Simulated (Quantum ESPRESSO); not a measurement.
## Li: vibrational entropy S against temperature, fitted and tested on a withheld row

This is not the structure that Li takes at ambient pressure and room temperature (bcc); it is a model or a phase of other conditions.

System: Li, 2 Li in the cell, space group P6_3/mmc. Cell as run: a = 2.987, b = 2.987, c = 4.914 Å, angles 90.0, 90.0, 120.0°, 2 atoms. From the study “Li (P6_3/mmc): from the cell to the phonon bands”.

Method: DFT LDA, scalar-relativistic, plane waves, PseudoDojo norm-conserving pseudopotentials (Quantum ESPRESSO 7.5). Settings shared by all rows: cutoff 81 Ry, 16×16×8 k-mesh, Marzari-Vanderbilt occupations, smearing width 0.02 Ry, 4×4×2 q-mesh, acoustic sum rule “crystal”, DOS mesh 17×17×9. These are harmonic frequencies at zero temperature: anharmonic shifts and linewidths and thermal expansion are left out.

Harmonic thermodynamic functions per atom, summed over the density of states scaled to three modes an atom; melting is ignored.

Computed values, one withheld:

```tsv
temperature (K)	vibrational entropy S (J/mol-atom/K)
0	0.00
50	1.24
100	6.16
200	17.31
300	25.94
400	32.56
500	37.86
600	?
700	46.02
800	49.30
900	52.20
1000	54.80
```

**Question.** What vibrational entropy S should the row at temperature = 600 K hold? Fit a suitable law to the other rows.

**Law.** At high temperature the harmonic entropy is S = 3R [ln(T/θ₀) + 1] + b/T², with kθ₀ the geometric mean of ħω, so S − 3R ln T is a straight line in 1/T² (3R = 24.943 J/(mol K), T in K). Only rows from 300 K up are used. In symbols, S − 3R ln T = c0 + c1 (10⁴/T²), with vibrational entropy S in J/mol-atom/K.

**Fit.** Least squares on 7 rows: the means are 0.0388556 for 10⁴/T² and -117.168 for S − 3R ln T; the sums about the means are Sxx = 0.00819644 and Sxy = 0.0951467. So c1 = Sxy/Sxx = 11.6083 and c0 = -117.168 − c1 × 0.0388556 = -117.619.

```tsv
temperature (K)	10⁴/T²	S − 3R ln T	computed	fit	computed − fit
300	0.11111	-116.3317	25.94	25.943	-0.003
400	0.0625	-116.8875	32.56	32.554	0.006
500	0.04	-117.1535	37.86	37.859	0.001
700	0.020408	-117.3862	46.02	46.024	-0.004
800	0.015625	-117.4369	49.30	49.299	0.001
900	0.012346	-117.4749	52.20	52.199	0.001
1000	0.01	-117.5029	54.80	54.800	0.000
```

The intercept is 3R (1 − ln θ₀), so θ₀ = exp(1 − c0/3R) = 304 K, or 211 cm⁻¹.

**Prediction.** At temperature = 600 K, 10⁴/T² = 0.027778, the fit gives S − 3R ln T = -117.2965, so the law predicts 42.265 J/mol-atom/K. The computed value is 42.27 J/mol-atom/K, within one unit of its last digit of the prediction. The row lies between fitted rows, so this is an interpolation.

Wall times in the study that this comes from, which may hold more runs than are used here (LDA, Li, 2 atoms, k-mesh 16×16×8, cutoff 81 Ry), on shared hosts:

| program | run | q-mesh | hardware | wall time |
| --- | --- | --- | --- | --- |
| Quantum ESPRESSO's pw.x | SCF | – | 4 MPI ranks of Arm Neoverse V1 | 12 s |
| Quantum ESPRESSO's ph.x | phonons by linear response | 4×4×2 | 4 MPI ranks of Arm Neoverse V1 | 56 min |
| Quantum ESPRESSO's matdyn.x | phonon density of states | 4×4×2 | 1 thread of Arm Neoverse V1 | 2.8 s |

Each time is that of one step. Some steps read the files of earlier runs, which need not all be listed here.

[Host names and launcher messages were left out of these logs when they were recorded.]

[Logs are printed without paths, hosts, clocks, repeated set-up lines and the standing remarks that a program may print on its own settings, such as how far it seeks lower states.]

[Hosts, paths, dates, database ids (printed as entryN), source tags and the programs' standing remarks are cut or masked in the printed files.]
